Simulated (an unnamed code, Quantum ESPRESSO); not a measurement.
# LiH: heat capacity C_V against temperature, fitted and tested on a withheld row

The database entry behind the starting cell differs from later determinations by our own check (the deuteride, about 0.2 % short), so it need not match the best structure at ambient conditions.

System: LiH, 1 Li and 1 H in the cell, space group Fm-3m. Cell as run: a = 2.834, b = 2.834, c = 2.834 Å, angles 60.0, 60.0, 60.0°, 2 atoms.

Method: DFT PBE, scalar-relativistic, plane waves, GBRV ultrasoft pseudopotentials (Quantum ESPRESSO 7.5). Settings shared by all rows: cutoff 45 Ry, 8×8×8 k-mesh, fixed occupations, 4×4×4 q-mesh, acoustic sum rule “simple”, DOS mesh 19×19×19. These are harmonic frequencies at zero temperature: anharmonic shifts and linewidths and thermal expansion are left out. The unnamed code's log warns that force constants on this k mesh are to be taken as unconverged, an error that the frequencies of both programs share.

Harmonic thermodynamic functions per atom, summed over the density of states scaled to three modes an atom; melting is ignored.

The table, with one value held back:

| temperature (K) | heat capacity C_V (J/mol-atom/K) |
| --- | --- |
| 0 | 0.00 |
| 50 | 0.32 |
| 100 | 3.00 |
| 200 | 9.11 |
| 300 | 13.71 |
| 400 | 16.95 |
| 500 | 19.12 |
| 600 | 20.58 |
| 700 | 21.57 |
| 800 | 22.28 |
| 900 | ? |
| 1000 | 23.17 |

Fit the rows given and predict the heat capacity C_V at temperature = 900 K.

**Law.** At high temperature the harmonic heat capacity approaches 3R as C_V = 3R (1 − Θ²/20T²), a straight line in 1/T², with Θ the second-moment Debye temperature. Only rows above 0.85 × 3R are used. In symbols, C_V = c0 + c1 (10⁴/T²), with heat capacity C_V in J/mol-atom/K.

**Fit.** Least squares on 3 rows: the means are 0.0153443 for 10⁴/T² and 22.34 for the value; the sums about the means are Sxx = 5.4281e-5 and Sxy = -0.00835166. So c1 = Sxy/Sxx = -153.859 and c0 = 22.34 − c1 × 0.0153443 = 24.7009.

| temperature (K) | 10⁴/T² | computed | fit | computed − fit |
| --- | --- | --- | --- | --- |
| 700 | 0.020408 | 21.57 | 21.561 | 0.009 |
| 800 | 0.015625 | 22.28 | 22.297 | -0.017 |
| 1000 | 0.01 | 23.17 | 23.162 | 0.008 |

The intercept, 24.7, stands against 3R = 24.94 J/(mol K). From the slope, Θ = √(−20 × 10⁴ c1 / c0) = 1120 K. The 1/T⁴ term that the line leaves out flattens the slope, so this Θ is somewhat low.

**Prediction.** At temperature = 900 K, 10⁴/T² = 0.012346, so the law predicts 22.801 J/mol-atom/K. The computed value is 22.79 J/mol-atom/K, 0.011 below the prediction (under 0.1 % of it). The row lies between fitted rows, so this is an interpolation.

Wall times in the study that this comes from, which may hold more runs than are used here (PBE, LiH, 2 atoms, k-mesh 8×8×8, cutoff 45 Ry), on shared hosts:

| program | run | q-mesh | hardware | wall time |
| --- | --- | --- | --- | --- |
| Quantum ESPRESSO's pw.x | SCF | – | 2 MPI ranks of Intel Xeon Platinum 8488C (Sapphire Rapids) | 1.9 s |
| Quantum ESPRESSO's ph.x | phonons by linear response | 4×4×4 | 2 MPI ranks of Intel Xeon Platinum 8488C (Sapphire Rapids) | 1.8 min |
| Quantum ESPRESSO's matdyn.x | phonon density of states | 4×4×4 | 1 thread of Intel Xeon Platinum 8488C (Sapphire Rapids) | 16 s |

Each time is that of one step. Some steps read the files of earlier runs, which need not all be listed here.

[Hosts, paths, dates, database ids (printed as entryN), source tags and the programs' standing remarks are cut or masked in the printed files.]
